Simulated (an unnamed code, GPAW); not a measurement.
# Dielectric function and optical constants of NaAgS2 (model structure)

Aim: the dielectric function of NaAgS2 (model structure), and the optical constants that follow from it. The cell was made here by substitution or stacking, whether or not such a phase is known. It was built so: All Cu replaced by Ag and O replaced by S in the C2/m structure of NaCuO2. The cell is first relaxed with the unnamed code.

Program: GPAW 26.7.0. Level of theory: DFT, PBE, plane-wave PAW (GPAW data sets), scalar-relativistic, RPA, optical limit. Results are calculated unless marked as measured.

### Step 1. The starting structure

The structure is monoclinic, space group C2/m (No. 12). The conventional cell has a = 7.564 Å, b = 3.271 Å, c = 7.267 Å, α = 90.00°, β = 120.76°, γ = 90.00°. Ag has 4 S at 2.20 Å nearest. Nearest to S lie 2 Ag at 2.20 Å and 3 Na at 2.75 to 2.85 Å. Nearest to Na lie 6 S at 2.75 to 2.85 Å. All Cu replaced by Ag and O replaced by S in the C2/m structure of NaCuO2. Farther neighbours and most contacts between anions are not listed.

### Step 2. Relaxation

The structure was built or cut out here, so it is relaxed before any spectrum is computed.

This step: DFT, PBE, plane-wave PAW, default files, scalar-relativistic, relaxation (unnamed code).

The input, input.yaml:

```yaml
crystal:
  lattice:
    - [3.78213963, -1.63569907, 0.0]
    - [3.78213963, 1.63569907, 0.0]
    - [-3.71614204, 0.0, 6.24496988]
  atoms:
    - { symbol: Ag, position: [0.0, 0.0, 0.0] }
    - { symbol: S, position: [0.345, 0.345, 0.77] }
    - { symbol: S, position: [0.655, 0.655, 0.23] }
    - { symbol: Na, position: [0.5, 0.5, 0.5] }
kpoints:
  mp_grid: { grid: [8, 8, 4] }
scf:
  occupations: { method: fermi_dirac, width: 0.05 }
hamiltonian:
  xc: pbe
output:
  forces: true
  stress: true
relax:
  f_tol: 0.02
  max_steps: 50
  cell: {}
```

Run with:

```bash
> dft run input.yaml --threads 1 --pin off --max-ram 4096MiB --backend cpu --events-out ev --progress --plain --runs-dir out
```

Numbers of over 12 decimals in the logs are rounded to 6 here.

The log of the run:

```text
Engine: dft, aarch64-unknown-linux-gnu
Pseudopotentials: kind: paw
Pseudopotential: Ag, paw, valence charge 19, recommended cutoff 420 eV (normal), Ag.paw
Pseudopotential: S, paw, valence charge 6, recommended cutoff 420 eV (normal), S.paw
Pseudopotential: Na, paw, valence charge 9, recommended cutoff 420 eV (normal), Na.paw
Functional definition: PBE
  parameter kappa = 0.804
  parameter beta = 0.066725
  exchange = pbe_x(kappa = kappa, mu = beta*pi^2/3)
  correlation = pbe_c(beta = beta)
Crystal: 4 atoms, lattice volume = 77.268 Å³
Basis set: ecut = 420 eV, 1521 PW (Γ), exchange–correlation on 60×60×100 points (8 copies of the dense FFT grid, shifted against one another)
Bands: 24, of which v1, the nominal top of the filled ones, is band 20 counted from 1 (19 counted from 0)
Symmetry: 4 space group operations
Space group: C2/m (ITA 12), of the structure as read, at distance tolerance 4.3e-5 Å
k-points: 78 of 256
Non-local potential: Ag, projectors of the file, l = 0: 3, l = 1: 2, l = 2: 2, l = 3: 1
Non-local potential: S, projectors of the file, l = 0: 2, l = 1: 2, l = 2: 2
Non-local potential: Na, projectors of the file, l = 0: 3, l = 1: 2, l = 2: 1
PAW form: soft (Blöchl's): semilocal exchange-correlation on the pseudo side does not see the compensation charge
PAW one-centre angular grid: Ag, 590 points (default); XC on 64 Gauss nodes
PAW one-centre angular grid: S, 110 points (default); XC on 64 Gauss nodes
PAW one-centre angular grid: Na, 110 points (default); XC on 64 Gauss nodes
Initial density: superposition of atomic densities (neutral atoms: chi_scale 0, normalization atom), corrected by the library's trained network
Initial wavefunctions: pseudopotential atomic-orbital guess
Functional: x = pbe(κ = 0.804, μ = 0.219515), c = pbe(β = 0.066725)
SCF iter   1: F=—  HF=-10881.521992 eV  |F-HF|=—  |Δ(HF+E_count)|=         —  Δρ=3.66e-3  dr2=1.05e-2  ethr=1.77e-3  ⟨swp⟩=6.1  Hψ=8698  notcnv=0
preconditioner: auto → Resta (q_TF=auto, 2.445 Å⁻¹)  ε∞=3.9  [insulator: Δε(μ)=0.493 eV  Ē_g=13.705 eV  σ=0.050 eV  W_gap=0.99  n_scr=18 (ndim 8)  ℏωp=23.1 eV  f_vac=0.017  D(μ)=0.01/eV (n_scr^D=0)  ε∞_Penn≈3.9]
SCF iter   2: F=—  HF=-10881.520391 eV  |F-HF|=—  |Δ(HF+E_count)|=   1.60e-3  Δρ=1.69e-3  dr2=2.51e-3  ethr=2.63e-5  ⟨swp⟩=2.0  Hψ=3464  notcnv=0
SCF iter   3: F=—  HF=-10881.520330 eV  |F-HF|=—  |Δ(HF+E_count)|=   6.06e-5  Δρ=8.66e-4  dr2=5.94e-4  ethr=6.27e-6  ⟨swp⟩=2.1  Hψ=2589  notcnv=0
SCF iter   4: F=—  HF=-10881.520355 eV  |F-HF|=—  |Δ(HF+E_count)|=   2.49e-5  Δρ=2.06e-4  dr2=4.19e-5  ethr=1.49e-6  ⟨swp⟩=2.0  Hψ=2648  notcnv=0
SCF iter   5: F=—  HF=-10881.520386 eV  |F-HF|=—  |Δ(HF+E_count)|=   3.07e-5  Δρ=6.03e-5  dr2=3.53e-6  ethr=1.05e-7  ⟨swp⟩=2.1  Hψ=2738  notcnv=0
SCF iter   6: F=—  HF=-10881.520389 eV  |F-HF|=—  |Δ(HF+E_count)|=   2.80e-6  Δρ=1.60e-5  dr2=1.93e-7  ethr=8.83e-9  ⟨swp⟩=2.0  Hψ=2756  notcnv=0
SCF iter   7: F=-10881.520389 eV  HF=-10881.520389 eV  |F-HF|=6.79e-9  |Δ(HF+E_count)|=   1.70e-7  Δρ=4.00e-6  dr2=1.21e-8  ethr=2.50e-10  ⟨swp⟩=4.1  Hψ=6561  notcnv=0
SCF 1 converged in 7 iterations: F = -10881.520389 eV  dr2 = 1.21e-8
  greatest PAW one-centre occupation: 1.001 electrons in one spin orbital (limit 2), on the Ag atom at site 0 (counted from 0), in its partial waves of l = 0
relax step   1: F+E_penalty+E_count = -10881.52038872 eV  Δ(F+E_penalty+E_count) = +0.000e0 eV  max|allowed force component| = 3.045e0 eV/Å  Δτ_max = 0.0000 Å  P = +18.834 GPa  Ω = 77.268 Å³  (7 SCF iters, dr2 threshold 1.00e-7 eV, accepted)
Crystal: 4 atoms, lattice volume = 84.270 Å³
Basis set: ecut = 420 eV, 1623 PW (Γ), exchange–correlation on 60×60×100 points (8 copies of the dense FFT grid, shifted against one another)
Initial density: handed on by an earlier stage of this run
Initial wavefunctions: those handed on with the density
iter 1 solved again at ethr=7.82e-4 eV; its pass at ethr=3.10e-3 eV (dr2=3.13e-1 eV) is discarded
SCF iter   1: F=—  HF=-10882.425428 eV  |F-HF|=—  |Δ(HF+E_count)|=         —  Δρ=1.45e-2  dr2=3.19e-1  ethr=7.82e-4  ⟨swp⟩=1.0  Hψ=10079  notcnv=0
preconditioner: auto → Resta (q_TF=auto, 2.410 Å⁻¹)  ε∞=3.8  [insulator: Δε(μ)=0.121 eV  Ē_g=13.167 eV  σ=0.050 eV  W_gap=0.52  n_scr=18 (ndim 8)  ℏωp=22.2 eV  f_vac=0.036  D(μ)=0.24/eV (n_scr^D=0)  ε∞_Penn≈3.8]
SCF iter   2: F=—  HF=-10882.359237 eV  |F-HF|=—  |Δ(HF+E_count)|=   6.62e-2  Δρ=6.54e-3  dr2=2.08e-2  ethr=7.82e-4  ⟨swp⟩=2.8  Hψ=3032  notcnv=0
SCF iter   3: F=—  HF=-10882.354281 eV  |F-HF|=—  |Δ(HF+E_count)|=   4.96e-3  Δρ=2.22e-3  dr2=3.99e-3  ethr=5.19e-5  ⟨swp⟩=2.0  Hψ=4064  notcnv=0
SCF iter   4: F=—  HF=-10882.353466 eV  |F-HF|=—  |Δ(HF+E_count)|=   8.15e-4  Δρ=6.59e-4  dr2=3.33e-4  ethr=9.97e-6  ⟨swp⟩=2.5  Hψ=2957  notcnv=0
SCF iter   5: F=—  HF=-10882.353431 eV  |F-HF|=—  |Δ(HF+E_count)|=   3.48e-5  Δρ=1.17e-4  dr2=1.52e-5  ethr=8.32e-7  ⟨swp⟩=2.8  Hψ=3410  notcnv=0
SCF iter   6: F=—  HF=-10882.353438 eV  |F-HF|=—  |Δ(HF+E_count)|=   6.81e-6  Δρ=3.41e-5  dr2=7.27e-7  ethr=3.80e-8  ⟨swp⟩=2.0  Hψ=3120  notcnv=0
SCF iter   7: F=-10882.353438 eV  HF=-10882.353438 eV  |F-HF|=6.22e-8  |Δ(HF+E_count)|=   3.15e-7  Δρ=8.47e-6  dr2=5.42e-8  ethr=1.00e-9  ⟨swp⟩=4.0  Hψ=6556  notcnv=0
SCF 2 converged in 7 iterations: F = -10882.353438 eV  dr2 = 5.42e-8
relax step   2: F+E_penalty+E_count = -10882.35343841 eV  Δ(F+E_penalty+E_count) = -8.330e-1 eV  max|allowed force component| = 7.275e-1 eV/Å  Δτ_max = 0.0628 Å  P = +5.816 GPa  Ω = 84.270 Å³  energy of the carried Pulay correction = -1.098e-3 eV  (7 SCF iters, dr2 threshold 4.00e-7 eV, accepted)
Crystal: 4 atoms, lattice volume = 90.342 Å³
Basis set: ecut = 420 eV, 1769 PW (Γ), exchange–correlation on 60×60×100 points (8 copies of the dense FFT grid, shifted against one another)
iter 1 solved again at ethr=2.63e-4 eV; its pass at ethr=3.10e-3 eV (dr2=1.05e-1 eV) is discarded
SCF iter   1: F=—  HF=-10882.534341 eV  |F-HF|=—  |Δ(HF+E_count)|=         —  Δρ=8.22e-3  dr2=1.07e-1  ethr=2.63e-4  ⟨swp⟩=1.1  Hψ=10040  notcnv=0
preconditioner: auto → Resta (q_TF=auto, 2.382 Å⁻¹)  ε∞=5.2  [insulator: Δε(μ)=0.148 eV  Ē_g=9.308 eV  σ=0.050 eV  W_gap=0.58  n_scr=18 (ndim 8)  ℏωp=19.1 eV  f_vac=0.061  D(μ)=0.24/eV (n_scr^D=0)  ε∞_Penn≈5.2]
SCF iter   2: F=—  HF=-10882.513680 eV  |F-HF|=—  |Δ(HF+E_count)|=   2.07e-2  Δρ=3.36e-3  dr2=7.18e-3  ethr=2.63e-4  ⟨swp⟩=2.5  Hψ=2978  notcnv=0
SCF iter   3: F=—  HF=-10882.512178 eV  |F-HF|=—  |Δ(HF+E_count)|=   1.50e-3  Δρ=1.32e-3  dr2=2.39e-3  ethr=1.80e-5  ⟨swp⟩=2.0  Hψ=3359  notcnv=0
[...]
[... from here on, the SCF cycles and remarks between the steps are left out ...]
relax step   4: F+E_penalty+E_count = -10882.55041970 eV  Δ(F+E_penalty+E_count) = -3.877e-2 eV  max|allowed force component| = 6.920e-2 eV/Å  Δτ_max = 0.0574 Å  P = +0.102 GPa  Ω = 92.837 Å³  energy of the carried Pulay correction = -2.319e-3 eV  (7 SCF iters, dr2 threshold 4.00e-7 eV, accepted)
relax step   5: F+E_penalty+E_count = -10882.56299474 eV  Δ(F+E_penalty+E_count) = -1.258e-2 eV  max|allowed force component| = 3.010e-2 eV/Å  Δτ_max = 0.0595 Å  P = -0.235 GPa  Ω = 93.322 Å³  energy of the carried Pulay correction = -2.385e-3 eV  (6 SCF iters, dr2 threshold 3.05e-7 eV, accepted)
relax step   6: F+E_penalty+E_count = -10882.56823372 eV  Δ(F+E_penalty+E_count) = -5.239e-3 eV  max|allowed force component| = 5.757e-2 eV/Å  Δτ_max = 0.0773 Å  P = -0.292 GPa  Ω = 93.022 Å³  energy of the carried Pulay correction = -2.344e-3 eV  (7 SCF iters, dr2 threshold 4.00e-7 eV, accepted)
relax step   7: F+E_penalty+E_count = -10882.57029859 eV  Δ(F+E_penalty+E_count) = -2.065e-3 eV  max|allowed force component| = 5.777e-2 eV/Å  Δτ_max = 0.0048 Å  P = -0.166 GPa  Ω = 92.605 Å³  energy of the carried Pulay correction = -2.288e-3 eV  (6 SCF iters, dr2 threshold 4.00e-7 eV, accepted)
relax step   8: F+E_penalty+E_count = -10882.57119512 eV  Δ(F+E_penalty+E_count) = -8.965e-4 eV  max|allowed force component| = 1.453e-2 eV/Å  Δτ_max = 0.0163 Å  P = -0.111 GPa  Ω = 92.829 Å³  energy of the carried Pulay correction = -2.318e-3 eV  (6 SCF iters, dr2 threshold 3.26e-7 eV, accepted)
relax step   9: F+E_penalty+E_count = -10882.57145781 eV  Δ(F+E_penalty+E_count) = -2.627e-4 eV  max|allowed force component| = 9.598e-3 eV/Å  Δτ_max = 0.0089 Å  P = +0.000 GPa  Ω = 92.704 Å³  energy of the carried Pulay correction = -2.301e-3 eV  (6 SCF iters, dr2 threshold 1.37e-7 eV, accepted)
relax step  10: F+E_penalty+E_count = -10882.57147258 eV  Δ(F+E_penalty+E_count) = -1.478e-5 eV  max|allowed force component| = 4.874e-3 eV/Å  Δτ_max = 0.0027 Å  P = +0.006 GPa  Ω = 92.766 Å³  energy of the carried Pulay correction = -2.309e-3 eV  (9 SCF iters, accepted)
relax step  11: F+E_penalty+E_count = -10882.58787917 eV  Δ(F+E_penalty+E_count) = -1.641e-2 eV  max|allowed force component| = 2.276e-3 eV/Å  Δτ_max = 0.0000 Å  P = +0.360 GPa  Ω = 92.766 Å³  stress off target by 6.75e-1 GPa  SCF on the basis re-selected at this cell (its energy is not comparable with the rows above)  (9 SCF iters)
relax step  12: F+E_penalty+E_count = -10882.59285365 eV  Δ(F+E_penalty+E_count) = -4.974e-3 eV  max|allowed force component| = 8.962e-3 eV/Å  Δτ_max = 0.0262 Å  P = +0.132 GPa  Ω = 93.550 Å³  energy of the carried Pulay correction = -2.454e-5 eV  (6 SCF iters, dr2 threshold 4.00e-7 eV, accepted)
relax step  13: F+E_penalty+E_count = -10882.59386495 eV  Δ(F+E_penalty+E_count) = -1.011e-3 eV  max|allowed force component| = 6.195e-3 eV/Å  Δτ_max = 0.0120 Å  P = -0.012 GPa  Ω = 94.218 Å³  energy of the carried Pulay correction = -5.758e-5 eV  (6 SCF iters, dr2 threshold 2.78e-7 eV, accepted)
Basis set: ecut = 420 eV, 1825 PW (Γ), exchange–correlation on 72×72×108 points (8 copies of the dense FFT grid, shifted against one another)
iter 1 solved again at ethr=2.12e-7 eV; its pass at ethr=3.10e-3 eV (dr2=8.50e-5 eV) is discarded
SCF iter   1: F=—  HF=-10882.592736 eV  |F-HF|=—  |Δ(HF+E_count)|=         —  Δρ=2.05e-4  dr2=1.07e-6  ethr=2.12e-7  ⟨swp⟩=3.0  Hψ=13001  notcnv=0
preconditioner: auto → Resta (q_TF=auto, 2.365 Å⁻¹)  ε∞=5.4  [insulator: Δε(μ)=0.240 eV  Ē_g=8.961 eV  σ=0.050 eV  W_gap=0.66  n_scr=18 (ndim 8)  ℏωp=18.7 eV  f_vac=0.140  D(μ)=0.55/eV (n_scr^D=0)  ε∞_Penn≈5.4]
SCF iter   2: F=—  HF=-10882.593604 eV  |F-HF|=—  |Δ(HF+E_count)|=   8.68e-4  Δρ=1.03e-4  dr2=2.59e-7  ethr=2.67e-9  ⟨swp⟩=2.0  Hψ=2923  notcnv=0
SCF iter   3: F=—  HF=-10882.593902 eV  |F-HF|=—  |Δ(HF+E_count)|=   2.98e-4  Δρ=4.84e-6  dr2=3.54e-9  ethr=6.48e-10  ⟨swp⟩=2.0  Hψ=3123  notcnv=0
SCF iter   4: F=—  HF=-10882.593903 eV  |F-HF|=—  |Δ(HF+E_count)|=   5.74e-7  Δρ=7.88e-7  dr2=6.75e-10  ethr=8.86e-12  ⟨swp⟩=2.0  Hψ=2944  notcnv=0
SCF iter   5: F=—  HF=-10882.593903 eV  |F-HF|=—  |Δ(HF+E_count)|=   1.12e-9  Δρ=2.51e-7  dr2=7.90e-11  ethr=1.69e-12  ⟨swp⟩=2.0  Hψ=2821  notcnv=0
SCF iter   6: F=—  HF=-10882.593903 eV  |F-HF|=—  |Δ(HF+E_count)|=  2.71e-10  Δρ=2.78e-7  dr2=7.33e-11  ethr=1.00e-12  ⟨swp⟩=4.2  Hψ=6280  notcnv=0
SCF iter   7: F=-10882.593903 eV  HF=-10882.593903 eV  |F-HF|=1.82e-11  |Δ(HF+E_count)|=  1.82e-11  Δρ=4.78e-8  dr2=2.08e-12  ethr=1.00e-12  ⟨swp⟩=3.0  Hψ=6389  notcnv=0
SCF 14 converged in 7 iterations: F = -10882.593903 eV  dr2 = 2.08e-12
relax step  14: F+E_penalty+E_count = -10882.59390252 eV  Δ(F+E_penalty+E_count) = -3.756e-5 eV  max|allowed force component| = 6.201e-3 eV/Å  Δτ_max = 0.0000 Å  P = -0.015 GPa  Ω = 94.218 Å³  stress off target by 4.50e-2 GPa  SCF on the basis re-selected at this cell (its energy is not comparable with the rows above)  (7 SCF iters)
basis re-selected at this cell: Δ(F+E_penalty+E_count) = -3.756e-5 eV, ΔP = -0.003 GPa vs the last step (what re-selecting the basis moved, of the pressure what is left beyond the Pulay correction that the steps carried, after the strain that the cell walked since its last selection, with what the two solves' SCF thresholds leave and, on support functions, any second-order correction that the steps lacked; it is no measure of the basis error at this ecutwfc). The dense FFT grid was sized anew with the basis: this SCF ran on 36×36×54 points, the steps before it on 32×32×54, so part of this shift can come from that change (see relax.cell in the input reference). [rest of the remark cut]
SCF converged after 7 iterations
Free energy (F): -10882.593903 eV
Harris-Foulkes:  -10882.593903 eV  (|F-HF|=1.82e-11)
Internal energy: -10882.589018 eV  (E = F + TS)
E sigma→0 (E₀):  -10882.591460 eV
Entropy (-TS):   -0.004884 eV (-1.221 meV/atom)
Fermi energy:    5.198246 eV
--- Per-component energies (eV) ---
  E_band       = -665.058601
  E_kinetic    = 858.180200
  E_local      = -5347.983937  (includes V_loc(G=0)·N_el)
  E_nonlocal   = 251.046791
  E_hartree    = 2245.263810
  E_xc         = -417.263017
  E_vxc        = -458.712734  (∫ρ·V_xc dr)
  E_paw        = -5363.833859  (= ΣΔE_a)
  E_vpaw       = -458.116770  (= ΣTr[D̂ρ^β])
  E_aug_tail   = 0.000282  (compensation charges beyond the density's cutoff)
  E_ewald      = -3107.999288
  E_smearing   = -0.004884  (= −TS)
  E_closure    = -0.000000  (closes the sum)
  Σ components = -10882.593903   (vs F -10882.593903, Δ=0.00e0)
--- Forces (eV/Å), atoms counted from 1 ---
  atom   1  Ag    -0.00000000     0.00000000     0.00000000
  atom   2  S     -0.00223650    -0.00000000     0.00620123
  atom   3  S      0.00223650     0.00000000    -0.00620123
  atom   4  Na    -0.00000000     0.00000000     0.00000000
  max |Σ_I F_I| component: 4.34e-19 eV/Å
--- Stress (GPa, compression-positive) ---
        0.016337       0.000000      -0.001285
        0.000000      -0.044953      -0.000000
       -0.001285      -0.000000      -0.015376
  P = ⅓ Tr σ = -0.0147 GPa (-0.147 kbar)
--- Relaxed structure (12 steps of the walk, 12 accepted, 2 SCFs on fresh bases) ---
  F+E_penalty+E_count = -10882.59390252 eV   max|allowed force component| = 6.201e-3 eV/Å   (the final SCF, on the basis selected at the relaxed cell)
  cell:  # Å, volume = 94.2177 Å³
    - [4.431012, -1.833871, -0.225639]
    - [4.431012, 1.833871, -0.225639]
    - [-4.726261, -2.6743565127762288e-17, 6.038037]
  atoms:
    - { symbol: Ag, position: [-2.357322188788571e-19, -2.35732218878857e-19, -2.7560916736090975e-19] }
    - { symbol: S, position: [0.346834, 0.346834, 0.730557] }
    - { symbol: S, position: [0.653166, 0.653166, 0.269443] }
    - { symbol: Na, position: [0.5, 0.5, 0.500000] }
```

Elapsed: 80 s, on 1 thread of Arm Neoverse V2, shared host; peak memory 0.47 GiB.

Step by step:

```
step  energy less that of the first step (eV)  largest force component (eV/Å)  pressure (GPa)  volume (Å³)
   1                                   0.0000                          3.0452           18.83        77.27
   2                                  -0.8330                          0.7275            5.82        84.27
   3                                  -0.9913                          0.2961            1.62        90.34
   4                                  -1.0300                          0.0692            0.10        92.84
   5                                  -1.0426                          0.0301           -0.23        93.32
   6                                  -1.0478                          0.0576           -0.29        93.02
   7                                  -1.0499                          0.0578           -0.17        92.60
   8                                  -1.0508                          0.0145           -0.11        92.83
   9                                  -1.0511                          0.0096            0.00        92.70
  10                                  -1.0511                          0.0049            0.01        92.77
 11*                                  -1.0675                          0.0023            0.36        92.77
  12                                  -1.0725                          0.0090            0.13        93.55
  13                                  -1.0735                          0.0062           -0.01        94.22
 14*                                  -1.0735                          0.0062           -0.01        94.22
```

Relaxation steps marked * repeat the geometry before them on a plane-wave basis chosen anew for their cell, so energy and pressure can jump there.

The run keeps the 4 symmetry operations that it works with, so distortions that break them were not tested.

```
     cell as run  before   after   change
           a (Å)   4.121   4.801  +16.5 %
           b (Å)   4.121   4.801  +16.5 %
           c (Å)   7.267   7.668   +5.5 %
           α (°)  117.99  127.29   +7.9 %
           β (°)  117.99  127.29   +7.9 %
           γ (°)   46.78   44.91   -4.0 %
volume (Å³/atom)   19.32   23.55  +21.9 %
```

The atoms that moved most (Å, as changes of fractional coordinates times the final cell):

```
atom      dx     dy      dz  length
  S3  -0.203  0.000   0.239   0.313
  S2   0.203  0.000  -0.239   0.313
```

Final coordinates:

```xyz
4
Lattice="4.4310 -1.8339 -0.2256 4.4310 1.8339 -0.2256 -4.7263 0.0000 6.0380" Properties=species:S:1:pos:R:3 pbc="T T T"
Ag    0.0000    0.0000    0.0000
S    -0.3792    0.0000    4.2546
S     4.5149    0.0000    1.3321
Na    2.0679    0.0000    2.7934
```

The relaxation ends with a largest force component of 0.0062 eV/Å and a pressure of -0.01 GPa.

(Continued in part 2 of 3.)

[Machine, clock and banner lines and Python warnings are left out of the logs.]

[Logs are printed without paths, hosts, clocks, repeated set-up lines and the standing remarks that a program may print on its own settings, such as how far it seeks lower states.]

[Hosts, paths, dates, database ids (printed as entryN), source tags and the programs' standing remarks are cut or masked in the printed files.]
